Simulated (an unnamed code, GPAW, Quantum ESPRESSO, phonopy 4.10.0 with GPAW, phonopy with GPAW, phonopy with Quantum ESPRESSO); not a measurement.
# LiMg (Pm-3m): what a setting does to phonons from forces, part 2 of 2

Wanted: convergence of finite-displacement phonons of LiMg (Pm-3m).

Quantum ESPRESSO 7.5; DFT LDA, plane waves, GBRV ultrasoft pseudopotentials (first level; the others are named where they enter).

So far, highest optical zone-centre mode (no LO-TO term) (cm⁻¹): step 5 (from forces to phonons, Quantum ESPRESSO LDA (own cell)) 332; step 7 (from forces to phonons, cutoff 800 eV, LDA, phonopy 4.10.0 with GPAW) 333.

### 10. Force constants by phonopy, cutoff 200 eV

Level of this step: DFT LDA, scalar-relativistic, plane waves, GPAW PAW setups (phonopy 4.10.0 with GPAW).

Contents of phonons.py:

```python
import numpy as np
import phonopy

ph = phonopy.load('phonopy_disp.yaml', produce_fc=False, is_nac=False)
f = np.load('forces.npy')
ph.forces = f - f.mean(axis=1, keepdims=True)
ph.produce_force_constants()
ph.symmetrize_force_constants()
ph.run_qpoints([[0, 0, 0]])
print('THz', np.round(ph.qpoints.frequencies[0], 3))
ph.set_irreps([0, 0, 0], degeneracy_tolerance=0.05)
ph.show_irreps()
```

The run is started by

```sh
> python phonons.py
```

Output:

```text
THz [-0.    -0.    -0.    10.004 10.004 10.004]

-------------------------------
  Irreducible representations
-------------------------------
q-point: [0. 0. 0.]
Point group: m-3m
Point group at q-point: m-3m

Original rotation matrices:

     1         2         3         4         5         6
 --------  --------  --------  --------  --------  --------
  1  0  0  -1  0  0   0 -1  0   0  1  0  -1  0  0   1  0  0
  0  1  0   0 -1  0   1  0  0  -1  0  0   0 -1  0   0  1  0
  0  0  1   0  0 -1   0  0  1   0  0 -1   0  0  1   0  0 -1

     7         8         9        10        11        12
 --------  --------  --------  --------  --------  --------
[...]
13        14        15        16        17        18
 --------  --------  --------  --------  --------  --------
[...]
37        38        39        40        41        42
[...]
43        44        45        46        47        48
[...]
Transformation matrix:

 1.000  0.000  0.000
 0.000  1.000  0.000
 0.000  0.000  1.000

[...]
C4        S4       C4^2       sgh       C2        sgd
[...]
C4^2       sgh       C2        sgd       C3        S6
[...]
C2        sgd       C3        S6        C4        S4
[...]
C3        S6        C2        sgd       C3        S6
[...]
C4        S4        C3        S6        C4        S4
[...]
C3        S6        C2        sgd       C3        S6
 --------  --------  --------  --------  --------  --------
[...]
C2        sgd       C3        S6        C4        S4
 --------  --------  --------  --------  --------  --------
[...]
0  0 -1   0  0  1   0  0 -1   0  0  1   0  0 -1   0  0  1
  0 -1  0   0  1  0  -1  0  0   1  0  0   0  1  0   0 -1  0

Character table:

  1 (   0.000): T1u
    ( 3,   0.0) ( 3, 180.0) ( 1,   0.0) ( 1, 180.0) ( 1, 180.0) ( 1,   0.0)
    ( 1,   0.0) ( 1, 180.0) ( 1, 180.0) ( 1,   0.0) ( 1, 180.0) ( 1,   0.0)
    ( 1, 180.0) ( 1,   0.0) ( 1, 180.0) ( 1,   0.0) ( 0,   0.0) ( 0,   0.0)
[...]
4 (  10.004): T1u
[...]
( 0,   0.0) ( 0,   0.0) ( 1, 180.0) ( 1,   0.0) ( 0,   0.0) ( 0,   0.0)
    ( 1, 180.0) ( 1,   0.0) ( 0,   0.0) ( 0,   0.0) ( 1,   0.0) ( 1, 180.0)
```

The highest optical mode goes from 331.5 cm⁻¹ in the first run to 333.7 cm⁻¹ in the same cell.

### 11. The two compared: Quantum ESPRESSO LDA GBRV ultrasoft 45 (own cell) and GPAW LDA 200

Modes are paired by rank here, not by symmetry.

Worked out from the results:

| Property | Result |
| --- | --- |
| root-mean-square difference | 2.16 cm⁻¹ |
| largest difference | 2.16 cm⁻¹ |

Mode numbers are those of the first run; the acoustic modes at Γ are left out. Frequencies side by side, by row:

```csv
q (reciprocal lattice),mode,Quantum ESPRESSO LDA GBRV ultrasoft 45 (own cell) (cm⁻¹),GPAW LDA 200 (cm⁻¹)
0 0 0,4,331.5,333.7
0 0 0,5,331.5,333.7
0 0 0,6,331.5,333.7
```

The largest difference on the solved modes is 2.2 cm⁻¹, 0.65 % of the first level's highest frequency.

### 12. Forces on displaced atoms, cutoff 300 eV

Contents of forces.py:

```python
import os
import numpy as np
from ase.io import read, write
from gpaw import GPAW, PW, FermiDirac
from glob import glob
from ase.parallel import parprint, world

def calculator(label):
    return GPAW(mode=PW(300), xc='LDA', kpts={'size': (12, 12, 12), 'gamma': True}, occupations=FermiDirac(0.1),
                convergence={'forces': 1e-4, 'density': 1e-7}, maxiter=200, txt=label + '.txt')

forces = []
for name in sorted(glob('POSCAR-*')):
    atoms = read(name, format='vasp')
    atoms.calc = calculator(name.replace('POSCAR', 'disp'))
    forces.append(atoms.get_forces())
    parprint(name, 'energy', round(atoms.get_potential_energy(), 6), 'eV  largest force', round(float(abs(forces[-1]).max()), 5), 'eV/A', flush=True)
if world.rank == 0:
    np.save('forces.npy', np.array(forces))
```

Contents of POSCAR:

```
Li Mg
 1.0000000000000000
     3.3571474000000001    0.0000000000000000    0.0000000000000000
     0.0000000000000000    3.3571474000000001    0.0000000000000000
     0.0000000000000000    0.0000000000000000    3.3571474000000001
 Li  Mg 
   1   1
Direct
  0.0000000000000000  0.0000000000000000  0.0000000000000000
  0.5000000000000000  0.5000000000000000  0.5000000000000000
```

Contents of displace.py:

```python
import phonopy
from phonopy.interface.calculator import read_crystal_structure, write_supercells_with_displacements

cell, info = read_crystal_structure('POSCAR', interface_mode='vasp')
ph = phonopy.Phonopy(cell, supercell_matrix=[1, 1, 1], primitive_matrix='P')
ph.generate_displacements(distance=0.02)
write_supercells_with_displacements('vasp', ph.supercell, ph.supercells_with_displacements)
ph.save('phonopy_disp.yaml')
print(len(ph.supercells_with_displacements), 'displaced supercells of', len(ph.supercell), 'atoms')
```

The run is started by

```sh
> python displace.py
> mpirun -n 2 gpaw python forces.py
```

Output:

```text
POSCAR-001 energy -3.835851 eV  largest force 0.04389 eV/A
POSCAR-002 energy -3.835851 eV  largest force 0.0439 eV/A
```

The largest force component is 0.044 eV/Å.

### 13. Force constants by phonopy, cutoff 300 eV

phonons.py is that of step 10.

The run is started by

```sh
> python phonons.py
```

Output:

```text
THz [-0.    -0.    -0.     9.967  9.967  9.967]

-------------------------------
  Irreducible representations
-------------------------------
q-point: [0. 0. 0.]
Point group: m-3m
Point group at q-point: m-3m

Original rotation matrices:

     1         2         3         4         5         6
 --------  --------  --------  --------  --------  --------
  1  0  0  -1  0  0   0 -1  0   0  1  0  -1  0  0   1  0  0
  0  1  0   0 -1  0   1  0  0  -1  0  0   0 -1  0   0  1  0
  0  0  1   0  0 -1   0  0  1   0  0 -1   0  0  1   0  0 -1

     7         8         9        10        11        12
 --------  --------  --------  --------  --------  --------
[...]
13        14        15        16        17        18
 --------  --------  --------  --------  --------  --------
[...]
37        38        39        40        41        42
[...]
43        44        45        46        47        48
[...]
Transformation matrix:

 1.000  0.000  0.000
 0.000  1.000  0.000
 0.000  0.000  1.000

[...]
C4        S4       C4^2       sgh       C2        sgd
[...]
C4^2       sgh       C2        sgd       C3        S6
[...]
C2        sgd       C3        S6        C4        S4
[...]
C3        S6        C2        sgd       C3        S6
[...]
C4        S4        C3        S6        C4        S4
[...]
C3        S6        C2        sgd       C3        S6
 --------  --------  --------  --------  --------  --------
[...]
C2        sgd       C3        S6        C4        S4
 --------  --------  --------  --------  --------  --------
[...]
0  0 -1   0  0  1   0  0 -1   0  0  1   0  0 -1   0  0  1
  0 -1  0   0  1  0  -1  0  0   1  0  0   0  1  0   0 -1  0

Character table:

  1 (  -0.000): T1u
    ( 3,   0.0) ( 3, 180.0) ( 1,   0.0) ( 1, 180.0) ( 1, 180.0) ( 1,   0.0)
    ( 1,   0.0) ( 1, 180.0) ( 1, 180.0) ( 1,   0.0) ( 1, 180.0) ( 1,   0.0)
    ( 1, 180.0) ( 1,   0.0) ( 1, 180.0) ( 1,   0.0) ( 0,   0.0) ( 0,   0.0)
[...]
4 (   9.967): T1u
[...]
( 0,   0.0) ( 0,   0.0) ( 1, 180.0) ( 1,   0.0) ( 0,   0.0) ( 0,   0.0)
    ( 1, 180.0) ( 1,   0.0) ( 0,   0.0) ( 0,   0.0) ( 1,   0.0) ( 1, 180.0)
```

The highest optical mode goes from 331.5 cm⁻¹ in the first run to 332.5 cm⁻¹ in the same cell.

### 14. Side by side: Quantum ESPRESSO LDA GBRV ultrasoft 45 (own cell) and GPAW LDA 300

Modes are paired by rank here, not by symmetry.

Numbers from this step:

```yaml
root_mean_square_difference: 0.93 cm⁻¹
largest_difference: 0.93 cm⁻¹
```

Mode numbers are those of the first run; the acoustic modes at Γ are left out. Frequencies side by side, by row:

```
q (reciprocal lattice)  mode  Quantum ESPRESSO LDA GBRV ultrasoft 45 (own cell) (cm⁻¹)  GPAW LDA 300 (cm⁻¹)
                 0 0 0     4                                                     331.5                332.5
                 0 0 0     5                                                     331.5                332.5
                 0 0 0     6                                                     331.5                332.5
```

The largest difference on the solved modes is 0.93 cm⁻¹, 0.28 % of the first level's highest frequency.

### 15. Forces on displaced atoms, cutoff 400 eV

Edit forces.py of step 12 so:

```diff
@@ -8,3 +8,3 @@
 def calculator(label):
-    return GPAW(mode=PW(300), xc='LDA', kpts={'size': (12, 12, 12), 'gamma': True}, occupations=FermiDirac(0.1),
+    return GPAW(mode=PW(400), xc='LDA', kpts={'size': (12, 12, 12), 'gamma': True}, occupations=FermiDirac(0.1),
                 convergence={'forces': 1e-4, 'density': 1e-7}, maxiter=200, txt=label + '.txt')
```

POSCAR is that of step 12.

displace.py is that of step 12.

The run is started by

```sh
> python displace.py
> mpirun -n 2 gpaw python forces.py
```

Output:

```text
POSCAR-001 energy -4.018995 eV  largest force 0.0439 eV/A
POSCAR-002 energy -4.018996 eV  largest force 0.0439 eV/A
```

The largest force component is 0.044 eV/Å.

### 16. Force constants by phonopy, cutoff 400 eV

phonons.py is that of step 13.

The run is started by

```sh
> python phonons.py
```

Output:

```text
THz [-0.     0.     0.     9.967  9.967  9.967]

-------------------------------
  Irreducible representations
-------------------------------
q-point: [0. 0. 0.]
Point group: m-3m
Point group at q-point: m-3m

Original rotation matrices:

     1         2         3         4         5         6
 --------  --------  --------  --------  --------  --------
  1  0  0  -1  0  0   0 -1  0   0  1  0  -1  0  0   1  0  0
  0  1  0   0 -1  0   1  0  0  -1  0  0   0 -1  0   0  1  0
  0  0  1   0  0 -1   0  0  1   0  0 -1   0  0  1   0  0 -1

     7         8         9        10        11        12
 --------  --------  --------  --------  --------  --------
[...]
13        14        15        16        17        18
 --------  --------  --------  --------  --------  --------
[...]
37        38        39        40        41        42
[...]
43        44        45        46        47        48
[...]
Transformation matrix:

 1.000  0.000  0.000
 0.000  1.000  0.000
 0.000  0.000  1.000

[...]
C4        S4       C4^2       sgh       C2        sgd
[...]
C4^2       sgh       C2        sgd       C3        S6
[...]
C2        sgd       C3        S6        C4        S4
[...]
C3        S6        C2        sgd       C3        S6
[...]
C4        S4        C3        S6        C4        S4
[...]
C3        S6        C2        sgd       C3        S6
 --------  --------  --------  --------  --------  --------
[...]
C2        sgd       C3        S6        C4        S4
 --------  --------  --------  --------  --------  --------
[...]
0  0 -1   0  0  1   0  0 -1   0  0  1   0  0 -1   0  0  1
  0 -1  0   0  1  0  -1  0  0   1  0  0   0  1  0   0 -1  0

Character table:

  1 (  -0.000): T1u
    ( 3,   0.0) ( 3, 180.0) ( 1,   0.0) ( 1, 180.0) ( 1, 180.0) ( 1,   0.0)
    ( 1,   0.0) ( 1, 180.0) ( 1, 180.0) ( 1,   0.0) ( 1, 180.0) ( 1,   0.0)
    ( 1, 180.0) ( 1,   0.0) ( 1, 180.0) ( 1,   0.0) ( 0,   0.0) ( 0,   0.0)
[...]
4 (   9.967): T1u
[...]
( 0,   0.0) ( 0,   0.0) ( 1, 180.0) ( 1,   0.0) ( 0,   0.0) ( 0,   0.0)
    ( 1, 180.0) ( 1,   0.0) ( 0,   0.0) ( 0,   0.0) ( 1,   0.0) ( 1, 180.0)
```

The highest optical mode goes from 331.5 cm⁻¹ in the first run to 332.5 cm⁻¹ in the same cell.

### 17. The two compared: Quantum ESPRESSO LDA GBRV ultrasoft 45 (own cell) and GPAW LDA 400

Modes are paired by rank here, not by symmetry.

Numbers from this step:

| Quantity | Value |
| --- | --- |
| root-mean-square difference | 0.94 cm⁻¹ |
| largest difference | 0.94 cm⁻¹ |

Mode numbers are those of the first run; the acoustic modes at Γ are left out. Frequencies side by side, by row:

```
q (reciprocal lattice)  mode  Quantum ESPRESSO LDA GBRV ultrasoft 45 (own cell) (cm⁻¹)  GPAW LDA 400 (cm⁻¹)
                 0 0 0     4                                                     331.5                332.5
                 0 0 0     5                                                     331.5                332.5
                 0 0 0     6                                                     331.5                332.5
```

The largest difference on the solved modes is 0.94 cm⁻¹, 0.28 % of the first level's highest frequency.

### 18. Forces on displaced atoms, cutoff 550 eV

Edit forces.py of step 15 so:

```diff
@@ -8,3 +8,3 @@
 def calculator(label):
-    return GPAW(mode=PW(400), xc='LDA', kpts={'size': (12, 12, 12), 'gamma': True}, occupations=FermiDirac(0.1),
+    return GPAW(mode=PW(550), xc='LDA', kpts={'size': (12, 12, 12), 'gamma': True}, occupations=FermiDirac(0.1),
                 convergence={'forces': 1e-4, 'density': 1e-7}, maxiter=200, txt=label + '.txt')
```

POSCAR is that of step 15.

displace.py is that of step 15.

The run is started by

```sh
> python displace.py
> mpirun -n 2 gpaw python forces.py
```

Output:

```text
POSCAR-001 energy -4.075766 eV  largest force 0.04391 eV/A
POSCAR-002 energy -4.075766 eV  largest force 0.04391 eV/A
```

The largest force component is 0.044 eV/Å.

### 19. Force constants by phonopy, cutoff 550 eV

phonons.py is that of step 16.

The run is started by

```sh
> python phonons.py
```

Output:

```text
THz [0.    0.    0.    9.969 9.969 9.969]

-------------------------------
  Irreducible representations
-------------------------------
q-point: [0. 0. 0.]
Point group: m-3m
Point group at q-point: m-3m

Original rotation matrices:

     1         2         3         4         5         6
 --------  --------  --------  --------  --------  --------
  1  0  0  -1  0  0   0 -1  0   0  1  0  -1  0  0   1  0  0
  0  1  0   0 -1  0   1  0  0  -1  0  0   0 -1  0   0  1  0
  0  0  1   0  0 -1   0  0  1   0  0 -1   0  0  1   0  0 -1

     7         8         9        10        11        12
 --------  --------  --------  --------  --------  --------
[...]
13        14        15        16        17        18
 --------  --------  --------  --------  --------  --------
[...]
37        38        39        40        41        42
[...]
43        44        45        46        47        48
[...]
Transformation matrix:

 1.000  0.000  0.000
 0.000  1.000  0.000
 0.000  0.000  1.000

Rotation matrices after transformation matrix:

[...]
C4        S4       C4^2       sgh       C2        sgd
[...]
C4^2       sgh       C2        sgd       C3        S6
[...]
C2        sgd       C3        S6        C4        S4
[...]
C3        S6        C2        sgd       C3        S6
[...]
C4        S4        C3        S6        C4        S4
[...]
C3        S6        C2        sgd       C3        S6
 --------  --------  --------  --------  --------  --------
[...]
C2        sgd       C3        S6        C4        S4
 --------  --------  --------  --------  --------  --------
[...]
0  0 -1   0  0  1   0  0 -1   0  0  1   0  0 -1   0  0  1
  0 -1  0   0  1  0  -1  0  0   1  0  0   0  1  0   0 -1  0

Character table:

  1 (  -0.000): T1u
    ( 3,   0.0) ( 3, 180.0) ( 1,   0.0) ( 1, 180.0) ( 1, 180.0) ( 1,   0.0)
    ( 1,   0.0) ( 1, 180.0) ( 1, 180.0) ( 1,   0.0) ( 1, 180.0) ( 1,   0.0)
    ( 1, 180.0) ( 1,   0.0) ( 1, 180.0) ( 1,   0.0) ( 0,   0.0) ( 0,   0.0)
[...]
4 (   9.969): T1u
[...]
( 0,   0.0) ( 0,   0.0) ( 1, 180.0) ( 1,   0.0) ( 0,   0.0) ( 0,   0.0)
    ( 1, 180.0) ( 1,   0.0) ( 0,   0.0) ( 0,   0.0) ( 1,   0.0) ( 1, 180.0)
```

The highest optical mode goes from 331.5 cm⁻¹ in the first run to 332.5 cm⁻¹ in the same cell.

### 20. The two compared: Quantum ESPRESSO LDA GBRV ultrasoft 45 (own cell) and GPAW LDA 550

Modes are paired by rank here, not by symmetry.

Worked out from the results:

```
root-mean-square difference : 1.01 cm⁻¹
largest difference          : 1.01 cm⁻¹
```

Mode numbers are those of the first run; the acoustic modes at Γ are left out. Frequencies side by side, by row:

| q (reciprocal lattice) | mode | Quantum ESPRESSO LDA GBRV ultrasoft 45 (own cell) (cm⁻¹) | GPAW LDA 550 (cm⁻¹) |
| --- | --- | --- | --- |
| 0 0 0 | 4 | 331.5 | 332.5 |
| 0 0 0 | 5 | 331.5 | 332.5 |
| 0 0 0 | 6 | 331.5 | 332.5 |

The largest difference on the solved modes is 1.01 cm⁻¹, 0.30 % of the first level's highest frequency.

### 21. The ladder

Results are set side by side.

Optical modes at the zone centre, no LO-TO term. Levels:

```
                                            level  volume (Å³/atom)  highest (cm⁻¹)  median (cm⁻¹)  lowest optical (cm⁻¹)  imaginary modes
Quantum ESPRESSO LDA GBRV ultrasoft 45 (own cell)             18.92           331.5          331.5                  331.5                0
                                     GPAW LDA 800             18.92           332.6          332.6                  332.6                0
                                     GPAW LDA 200             18.92           333.7          333.7                  333.7                0
                                     GPAW LDA 300             18.92           332.5          332.5                  332.5                0
                                     GPAW LDA 400             18.92           332.5          332.5                  332.5                0
                                     GPAW LDA 550             18.92           332.5          332.5                  332.5                0
```

The highest mode spans 331.5 to 333.7 cm⁻¹ over the rows.

### 22. Results

* space group after relaxation: Pm-3m
* highest and lowest optical mode, Quantum ESPRESSO LDA GBRV ultrasoft 45 (own cell): 332 and 332 cm⁻¹
* highest and lowest optical mode, GPAW LDA 800: 333 and 333 cm⁻¹
* highest and lowest optical mode, GPAW LDA 200: 334 and 334 cm⁻¹
* highest and lowest optical mode, GPAW LDA 300: 332 and 332 cm⁻¹
* highest and lowest optical mode, GPAW LDA 400: 332 and 332 cm⁻¹
* highest and lowest optical mode, GPAW LDA 550: 332 and 332 cm⁻¹
* highest optical zone-centre mode (no LO-TO term) (first level): 331.5 cm⁻¹

Beside GPAW LDA 800, GPAW LDA 200, GPAW LDA 300, GPAW LDA 400 and GPAW LDA 550 hold all modes within the tolerance of 3 cm⁻¹, so every setting tried is enough at that level. Against the plane-wave reference GPAW LDA 800 misses by 0.31 % of its highest frequency (root mean square), an offset that the series doesn't resolve (program, basis, potentials). With Quantum ESPRESSO LDA the optical modes of LiMg at the zone centre lie at 332 cm⁻¹, so it is stable at Γ. No row of the table has an imaginary mode at the zone centre; other wavevectors were not solved. All members share one cell. These are harmonic frequencies at zero temperature: anharmonic shifts and linewidths and thermal expansion are left out. In a metal the frequencies hang on the k mesh and the smearing, most of all near Kohn anomalies. The runs are without spin polarisation, although the cell has an odd electron count or an open d or f shell, so a magnetic state was not tested. The unnamed code's run uses PAW files made for PBE under another functional. The structure comes from a database and need not be the phase that is stable at ambient conditions. The electrons are smeared by 0.1 eV in the forces, which acts like an electron temperature; in a metal or semimetal, modes can move by several per cent with it and with the k mesh.

[Host names and launcher messages were left out of these logs when they were recorded.]

[Logs are printed without paths, hosts, clocks, repeated set-up lines and the standing remarks that a program may print on its own settings, such as how far it seeks lower states.]

[Hosts, paths, dates, database ids (printed as entryN), source tags and the programs' standing remarks are cut or masked in the printed files.]
